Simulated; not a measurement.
## TiC (Fm-3m): free strain along [111] against strain, fitted and tested on a withheld row

The database entry behind the starting cell differs from later determinations by our own check (0.1 to 0.3 % short, probably kX units), so it need not match the best structure at ambient conditions.

System: TiC (Fm-3m), 1 C and 1 Ti in the cell. From the study “TiC (Fm-3m) under biaxial strain in the (111) plane”.

Method: DFT PBEsol, scalar-relativistic, plane waves, PAW; PAW set soft_1. Settings shared by all rows: cutoff 420 eV, 16×16×16 k-mesh. The PAW files were made for PBE; the program adapts parts of them to the functional of the run, but their partial waves stay those of PBE, an approximation that was not tested in this session. Only the zone centre was solved, so an instability at another wavevector cannot show here.

Stress is positive in compression; energies are extrapolated to zero smearing, and E0 is that at rest; the edges not held and the atoms are relaxed in each cell; all runs use 16×16×16 k points and Methfessel-Paxton smearing of 0.2 eV.

Computed values, one withheld:

```csv
strain (%),free strain along [111] (%)
-4,2.477
-3,1.851
-2,?
-1,0.628
0,0.000
1,-0.634
2,-1.255
3,-1.851
4,-2.432
```

Q: What free strain along [111] should the row at strain = -2 % hold? Fit a suitable law to the other rows.

**Law.** A free edge answers a strain in proportion at first, so a cubic holds the ratio and its change. In symbols, y = c0 + c1 x + c2 x² + c3 x³, both in %, with free strain along [111] in %.

**Fit.** Least squares on 8 rows gives c0 = -0.0068426, c1 = -0.62745, c2 = 0.0015432 and c3 = 9.0246e-4.

```csv
strain (%),computed,fit,computed − fit
-4,2.477,2.4699,0.0071
-3,1.851,1.8650,-0.0140
-1,0.628,0.6212,0.0068
0,0.000,-0.0068,0.0068
1,-0.634,-0.6318,-0.0022
2,-1.255,-1.2484,-0.0066
3,-1.851,-1.8509,-0.0001
4,-2.432,-2.4342,0.0022
```

At zero strain the ratio is −c1 = 0.627, the biaxial relaxation ratio of this plane.

**Prediction.** At strain = -2 % the law predicts 1.2470 %. The computed value is 1.242 %, 0.0050 below the prediction (0.4 % of it). The row lies between fitted rows, so this is an interpolation. The miss is smaller than the rms residual of the fit, 0.0070.

Wall times in the study that this comes from, which may hold more runs than are used here (PBEsol, TiC, 2 atoms, k-mesh 16×16×16, cutoff 420 eV), all on 4 threads of AMD EPYC 9R45 (Zen 5), shared host:

| run | runs | wall time |
| --- | --- | --- |
| cell relaxation | 10 | 1.1 to 3.7 s each |
| DFPT phonons | 9 | 2.6 to 7.4 s each |

[Logs are printed without paths, hosts, clocks, repeated set-up lines and the standing remarks that a program may print on its own settings, such as how far it seeks lower states.]

[Hosts, paths, dates, database ids (printed as entryN), source tags and the programs' standing remarks are cut or masked in the printed files.]
